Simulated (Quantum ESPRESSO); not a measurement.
# Band extrema and thermoelectric coefficients of RbBr, part 2 of 5

Wanted: the gap, valleys, effective masses and constant-relaxation-time transport of RbBr.

Quantum ESPRESSO 7.5; DFT LDA, scalar-relativistic, plane waves, PseudoDojo stringent norm-conserving pseudopotentials.

So far, gap on the ground-state mesh (eV): step 2 (a first look on a coarse mesh) 3.67.

## Step 3: Relaxing the structure

Gaps and masses hang on the geometry, which is therefore relaxed at this level first.

relax.in

```
 &control
    calculation='vc-relax',
    prefix='x',
    outdir='./tmp',
    pseudo_dir='./pseudo',
    tprnfor=.true.,
    tstress=.true.,
    forc_conv_thr=2.0d-05,
    etot_conv_thr=1.0d-07,
    nstep=40,
 /
 &system
    ibrav=0,
    nat=2,
    ntyp=2,
    ecutwfc=76.0,
    occupations='fixed',
    nbnd=15,
 /
 &electrons
    conv_thr=1.0d-11,
    mixing_beta=0.7,
    electron_maxstep=100,
 /
 &ions
 /
 &cell
    press_conv_thr=0.1,
 /
ATOMIC_SPECIES
 Rb     85.4678  Rb.upf
 Br     79.9040  Br.upf
CELL_PARAMETERS angstrom
     4.126077000    0.000000000    0.000000000
     0.000000000    4.126077000    0.000000000
     0.000000000    0.000000000    4.126077000
ATOMIC_POSITIONS crystal
 Rb     0.000000000   0.000000000   0.000000000
 Br     0.500000000   0.500000000   0.500000000
K_POINTS automatic
 6 6 6 0 0 0
```

Launch:

```sh
$ OMP_NUM_THREADS=1 mpirun -n 4 pw.x -nk 4 -in relax.in > relax.out
```

Log:

```text
[banner, memory and clock lines left out]
Program PWSCF v.7.5

     Message from routine setup:
     using ibrav=0 with symmetry is DISCOURAGED, use correct ibrav instead

     G-vector sticks info

     bravais-lattice index     =            0
     lattice parameter (alat)  =       7.7972  a.u.
     unit-cell volume          =     474.0330 (a.u.)^3
     number of atoms/cell      =            2
     number of atomic types    =            2
     number of electrons       =        26.00
     number of Kohn-Sham states=           15
     kinetic-energy cutoff     =      76.0000  Ry
     charge density cutoff     =     304.0000  Ry
     scf convergence threshold =      1.0E-11
     mixing beta               =       0.7000
     number of iterations used =            8  plain     mixing
     energy convergence thresh.=      1.0E-07
     force convergence thresh. =      2.0E-05
     press convergence thresh. =      1.0E-01
     Exchange-correlation= SLA  PW   NOGX NOGC
                           (   1   4   0   0   0   0   0)
     nstep                     =           40

     celldm(1)=   7.797155  celldm(2)=   0.000000  celldm(3)=   0.000000
     celldm(4)=   0.000000  celldm(5)=   0.000000  celldm(6)=   0.000000

     crystal axes: (cart. coord. in units of alat)
               a(1) = (   1.000000   0.000000   0.000000 )
               a(2) = (   0.000000   1.000000   0.000000 )
               a(3) = (   0.000000   0.000000   1.000000 )

     reciprocal axes: (cart. coord. in units 2 pi/alat)
               b(1) = (  1.000000  0.000000  0.000000 )
               b(2) = (  0.000000  1.000000  0.000000 )
               b(3) = (  0.000000  0.000000  1.000000 )

     PseudoPot. # 1 for Rb read from file:
     ./pseudo/Rb.upf
     Pseudo is Norm-conserving + core correction, Zval =  9.0
     Using radial grid of 2226 points,  6 beta functions with:
                l(1) =   0
                l(2) =   0
                l(3) =   1
                l(4) =   1
                l(5) =   2
                l(6) =   2

     PseudoPot. # 2 for Br read from file:
     ./pseudo/Br.upf
     Pseudo is Norm-conserving + core correction, Zval = 17.0
     Using radial grid of 1084 points,  6 beta functions with:
                l(1) =   0
                l(2) =   0
                l(3) =   1
                l(4) =   1
                l(5) =   2
                l(6) =   2

     atomic species   valence    mass     pseudopotential
     Rb                9.00    85.46780     Rb( 1.00)
     Br               17.00    79.90400     Br( 1.00)

     48 Sym. Ops., with inversion, found

   Cartesian axes

     site n.     atom                  positions (alat units)
         1        Rb     tau(   1) = (   0.0000000   0.0000000   0.0000000  )
         2        Br     tau(   2) = (   0.5000000   0.5000000   0.5000000  )

     number of k points=    20
                       cart. coord. in units 2pi/alat
        k(    1) = (   0.0000000   0.0000000   0.0000000), wk =   0.0092593
        k(    2) = (   0.0000000   0.0000000   0.1666667), wk =   0.0555556
        k(    3) = (   0.0000000   0.0000000   0.3333333), wk =   0.0555556
        k(    4) = (   0.0000000   0.0000000  -0.5000000), wk =   0.0277778
        k(    5) = (   0.0000000   0.1666667   0.1666667), wk =   0.1111111
        k(    6) = (   0.0000000   0.1666667   0.3333333), wk =   0.2222222
        k(    7) = (   0.0000000   0.1666667  -0.5000000), wk =   0.1111111
        k(    8) = (   0.0000000   0.3333333   0.3333333), wk =   0.1111111
        k(    9) = (   0.0000000   0.3333333  -0.5000000), wk =   0.1111111
        k(   10) = (   0.0000000  -0.5000000  -0.5000000), wk =   0.0277778
        k(   11) = (   0.1666667   0.1666667   0.1666667), wk =   0.0740741
        k(   12) = (   0.1666667   0.1666667   0.3333333), wk =   0.2222222
        k(   13) = (   0.1666667   0.1666667  -0.5000000), wk =   0.1111111
        k(   14) = (   0.1666667   0.3333333   0.3333333), wk =   0.2222222
        k(   15) = (   0.1666667   0.3333333  -0.5000000), wk =   0.2222222
        k(   16) = (   0.1666667  -0.5000000  -0.5000000), wk =   0.0555556
[...]
Dense  grid:    42499 G-vectors     FFT dimensions: (  45,  45,  45)

     Initial potential from superposition of free atoms

     starting charge      25.9799, renormalised to      26.0000
     Starting wfcs are   14 randomized atomic wfcs +    1 random wfcs

     per-process dynamical memory:    32.5 Mb

     Self-consistent Calculation

     iteration #  1     ecut=    76.00 Ry     beta= 0.70
     Davidson diagonalization with overlap
     ethr =  1.00E-02,  avg # of iterations =  5.0

     Threshold (ethr) on eigenvalues was too large:
     Diagonalizing with lowered threshold

     Davidson diagonalization with overlap
     ethr =  1.64E-04,  avg # of iterations =  3.1

     total energy              =    -334.35346889 Ry
     estimated scf accuracy    <       0.04006212 Ry

     iteration #  2     ecut=    76.00 Ry     beta= 0.70
     Davidson diagonalization with overlap
     ethr =  1.54E-04,  avg # of iterations =  3.0

     total energy              =    -334.36456355 Ry
     estimated scf accuracy    <       0.01047292 Ry

     iteration #  3     ecut=    76.00 Ry     beta= 0.70
     Davidson diagonalization with overlap
     ethr =  4.03E-05,  avg # of iterations =  2.4

     total energy              =    -334.36678744 Ry
     estimated scf accuracy    <       0.00014845 Ry

     iteration #  4     ecut=    76.00 Ry     beta= 0.70
     Davidson diagonalization with overlap
     ethr =  5.71E-07,  avg # of iterations =  4.9

     total energy              =    -334.36681377 Ry
     estimated scf accuracy    <       0.00001365 Ry

     iteration #  5     ecut=    76.00 Ry     beta= 0.70
     Davidson diagonalization with overlap
     ethr =  5.25E-08,  avg # of iterations =  2.0

     total energy              =    -334.36681683 Ry
     estimated scf accuracy    <       0.00000019 Ry

     iteration #  6     ecut=    76.00 Ry     beta= 0.70
     Davidson diagonalization with overlap
     ethr =  7.45E-10,  avg # of iterations =  3.8

     total energy              =    -334.36681694 Ry
     estimated scf accuracy    <       0.00000009 Ry

     iteration #  7     ecut=    76.00 Ry     beta= 0.70
     Davidson diagonalization with overlap
     ethr =  3.31E-10,  avg # of iterations =  1.9

     total energy              =    -334.36681693 Ry
     estimated scf accuracy    <       0.00000003 Ry

     iteration #  8     ecut=    76.00 Ry     beta= 0.70
     Davidson diagonalization with overlap
     ethr =  1.17E-10,  avg # of iterations =  2.1

[...]
Using radial grid of 2226 points,  6 beta functions with:
                l(1) =   0
                l(2) =   0
                l(3) =   1
                l(4) =   1
                l(5) =   2
                l(6) =   2

     PseudoPot. # 2 for Br read from file:
     ./pseudo/Br.upf
     Pseudo is Norm-conserving + core correction, Zval = 17.0
     Using radial grid of 1084 points,  6 beta functions with:
                l(1) =   0
                l(2) =   0
                l(3) =   1
                l(4) =   1
                l(5) =   2
                l(6) =   2

     atomic species   valence    mass     pseudopotential
     Rb                9.00    85.46780     Rb( 1.00)
     Br               17.00    79.90400     Br( 1.00)

     48 Sym. Ops., with inversion, found

   Cartesian axes

     site n.     atom                  positions (alat units)
         1        Rb     tau(   1) = (   0.0000000   0.0000000   0.0000000  )
         2        Br     tau(   2) = (   0.4806599   0.4806599   0.4806599  )

     number of k points=    20
                       cart. coord. in units 2pi/alat
[...]
k(   13) = (   0.1733728   0.1733728  -0.5201183), wk =   0.1111111
        k(   14) = (   0.1733728   0.3467455   0.3467455), wk =   0.2222222
        k(   15) = (   0.1733728   0.3467455  -0.5201183), wk =   0.2222222
        k(   16) = (   0.1733728  -0.5201183  -0.5201183), wk =   0.0555556
        k(   17) = (   0.3467455   0.3467455   0.3467455), wk =   0.0740741
        k(   18) = (   0.3467455   0.3467455  -0.5201183), wk =   0.1111111
        k(   19) = (   0.3467455  -0.5201183  -0.5201183), wk =   0.0555556
        k(   20) = (  -0.5201183  -0.5201183  -0.5201183), wk =   0.0092593

     Dense  grid:    37561 G-vectors     FFT dimensions: (  45,  45,  45)

     Initial potential from superposition of free atoms

     starting charge      25.9799, renormalised to      26.0000
     Starting wfcs are   14 randomized atomic wfcs +    1 random wfcs

     per-process dynamical memory:    32.2 Mb

     Self-consistent Calculation

[...]
c_bands:  1 eigenvalues not converged
     c_bands:  1 eigenvalues not converged
[...]
total energy              =    -334.37079543 Ry
[...]
iteration #  4     ecut=    76.00 Ry     beta= 0.70
     Davidson diagonalization with overlap
     ethr =  4.33E-07,  avg # of iterations =  3.0

     total energy              =    -334.37081426 Ry
     estimated scf accuracy    <       0.00000886 Ry

     iteration #  5     ecut=    76.00 Ry     beta= 0.70
     Davidson diagonalization with overlap
     ethr =  3.41E-08,  avg # of iterations =  2.4

     total energy              =    -334.37081632 Ry
     estimated scf accuracy    <       0.00000013 Ry

     iteration #  6     ecut=    76.00 Ry     beta= 0.70
     Davidson diagonalization with overlap
     ethr =  4.99E-10,  avg # of iterations =  3.6

     total energy              =    -334.37081639 Ry
     estimated scf accuracy    <       0.00000005 Ry

     iteration #  7     ecut=    76.00 Ry     beta= 0.70
     Davidson diagonalization with overlap
     ethr =  2.02E-10,  avg # of iterations =  2.0

     total energy              =    -334.37081639 Ry
     estimated scf accuracy    <          9.9E-09 Ry

     iteration #  8     ecut=    76.00 Ry     beta= 0.70
     Davidson diagonalization with overlap
     ethr =  3.82E-11,  avg # of iterations =  2.4

     total energy              =    -334.37081639 Ry
     estimated scf accuracy    <          4.1E-10 Ry

     iteration #  9     ecut=    76.00 Ry     beta= 0.70
     Davidson diagonalization with overlap
     ethr =  1.58E-12,  avg # of iterations =  3.2

     total energy              =    -334.37081639 Ry
     estimated scf accuracy    <          6.6E-11 Ry

     iteration # 10     ecut=    76.00 Ry     beta= 0.70
     Davidson diagonalization with overlap
     ethr =  2.54E-13,  avg # of iterations =  2.5

     total energy              =    -334.37081639 Ry
     estimated scf accuracy    <          1.7E-11 Ry

     iteration # 11     ecut=    76.00 Ry     beta= 0.70
     Davidson diagonalization with overlap
     ethr =  1.00E-13,  avg # of iterations =  2.0

     End of self-consistent calculation

[...]
k = 0.0000 0.0000 0.3467 (  4725 PWs)   bands (ev):

[...]
k = 0.0000 0.0000-0.5201 (  4700 PWs)   bands (ev):

[...]
k = 0.0000 0.1734 0.1734 (  4723 PWs)   bands (ev):

[...]
k = 0.0000 0.1734 0.3467 (  4724 PWs)   bands (ev):

[...]
k = 0.0000 0.1734-0.5201 (  4726 PWs)   bands (ev):

[...]
k = 0.0000 0.3467 0.3467 (  4703 PWs)   bands (ev):

[...]
k = 0.0000 0.3467-0.5201 (  4704 PWs)   bands (ev):

[...]
k = 0.0000-0.5201-0.5201 (  4684 PWs)   bands (ev):

[...]
k = 0.1734 0.1734 0.1734 (  4752 PWs)   bands (ev):

[...]
k = 0.1734 0.1734 0.3467 (  4706 PWs)   bands (ev):

[...]
k = 0.1734 0.1734-0.5201 (  4704 PWs)   bands (ev):

   -54.1064 -54.1064 -54.1064 -54.1047 -54.1046 -20.1725  -8.1377  -4.4541
    -4.2509  -4.2041   2.9146   3.9452   4.2724  11.7342  11.9295

          k = 0.1734 0.3467 0.3467 (  4700 PWs)   bands (ev):

   -54.1064 -54.1064 -54.1064 -54.1046 -54.1046 -20.1649  -8.0623  -4.5067
    -4.4005  -4.2002   3.3494   3.5569   4.1195  11.0045  11.8711

          k = 0.1734 0.3467-0.5201 (  4702 PWs)   bands (ev):

   -54.1064 -54.1064 -54.1064 -54.1046 -54.1046 -20.1566  -8.0120  -4.5585
    -4.4944  -4.1857   3.2019   3.5295   4.1698  10.6887  11.7178

          k = 0.1734-0.5201-0.5201 (  4696 PWs)   bands (ev):

   -54.1064 -54.1064 -54.1064 -54.1046 -54.1046 -20.1487  -7.9445  -4.6174
    -4.6174  -4.1670   3.3397   3.3397   4.1362  10.3184  11.6828

          k = 0.3467 0.3467 0.3467 (  4707 PWs)   bands (ev):

   -54.1064 -54.1064 -54.1064 -54.1046 -54.1046 -20.1491  -7.9670  -4.4412
    -4.4412  -4.4261   3.3581   3.3581   3.5494  11.7057  12.4786

          k = 0.3467 0.3467-0.5201 (  4720 PWs)   bands (ev):

   -54.1064 -54.1064 -54.1064 -54.1046 -54.1046 -20.1413  -7.9172  -4.5470
    -4.4501  -4.4075   3.1340   3.2580   3.5377  11.6582  12.4240

          k = 0.3467-0.5201-0.5201 (  4716 PWs)   bands (ev):

   -54.1064 -54.1064 -54.1064 -54.1046 -54.1046 -20.1335  -7.8677  -4.5435
    -4.5435  -4.3961   3.0895   3.0895   3.3096  11.8842  12.8082

          k =-0.5201-0.5201-0.5201 (  4680 PWs)   bands (ev):

   -54.1064 -54.1064 -54.1064 -54.1046 -54.1046 -20.1259  -7.8281  -4.5054
    -4.5054  -4.5054   2.9654   2.9654   2.9654  13.0653  13.0653

     highest occupied, lowest unoccupied level (ev):     4.6700    8.7831

!    total energy              =    -334.37081639 Ry
     estimated scf accuracy    <          2.0E-14 Ry

     The total energy is the sum of the following terms:
     one-electron contribution =    -190.34702945 Ry
     hartree contribution      =      96.38704125 Ry
     xc contribution           =     -67.61619062 Ry
     ewald contribution        =    -172.79463757 Ry

     convergence has been achieved in  11 iterations

     Forces acting on atoms (cartesian axes, Ry/au):

     atom    1 type  1   force =     0.00000000    0.00000000    0.00000000
     atom    2 type  2   force =     0.00000000    0.00000000    0.00000000

     Total force =     0.000000     Total SCF correction =     0.000000

     Computing stress (Cartesian axis) and pressure

          total   stress  (Ry/bohr**3)                   (kbar)     P=        0.02
   0.00000013   0.00000000   0.00000000            0.02        0.00        0.00
   0.00000000   0.00000013   0.00000000            0.00        0.02        0.00
   0.00000000   0.00000000   0.00000013            0.00        0.00        0.02

     XML data file, charge density, pseudopotentials, collected wavefunctions
```

Wall time 55 s (4 MPI ranks of Arm Neoverse V1, shared host); peak memory 0.08 GiB.

The steps of the relaxation:

| step | energy less that of the first step (eV) | largest force (eV/Å) | volume (Å³) |
| --- | --- | --- | --- |
| 1 | 0.0000 | 0.0000 | 70.24 |
| 2 | -0.0085 | 0.0000 | 69.54 |
| 3 | -0.0201 | 0.0000 | 68.48 |
| 4 | -0.0347 | 0.0000 | 66.92 |
| 5 | -0.0495 | 0.0000 | 64.62 |
| 6 | -0.0546 | 0.0000 | 62.05 |
| 7 | -0.0547 | 0.0000 | 62.43 |
| 8 | -0.0547 | 0.0000 | 62.40 |
| 9 | -0.0544 | 0.0000 | 62.40 |

| conventional cell, symmetrised | before | after | change |
| --- | --- | --- | --- |
| a (Å) | 4.126 | 3.966 | -3.9 % |
| b (Å) | 4.126 | 3.966 | -3.9 % |
| c (Å) | 4.126 | 3.966 | -3.9 % |
| volume (Å³/atom) | 35.12 | 31.20 | -11.2 % |

Final coordinates:

```
CELL_PARAMETERS angstrom
3.96648 0.00000 0.00000
0.00000 3.96648 0.00000
0.00000 0.00000 3.96648
ATOMIC_POSITIONS crystal
Rb 0.00000 0.00000 0.00000
Br 0.50000 0.50000 0.50000
```

This step gave:

| Quantity | Value |
| --- | --- |
| free energy | -4549.3467 eV |
| energy per atom | -2274.6734 eV |
| volume per atom | 31.20 Å³ |
| pressure | 0.002 GPa |
| gap on the ground-state mesh | 4.113 eV |

The cell shrank by 11.2 % in volume.

[end of part 2 of 5]

[Launcher and loader lines and one remark on files are left out of these logs.]

[Logs are printed without paths, hosts, clocks, repeated set-up lines and the standing remarks that a program may print on its own settings, such as how far it seeks lower states.]

[Hosts, paths, dates, database ids (printed as entryN), source tags and the programs' standing remarks are cut or masked in the printed files.]
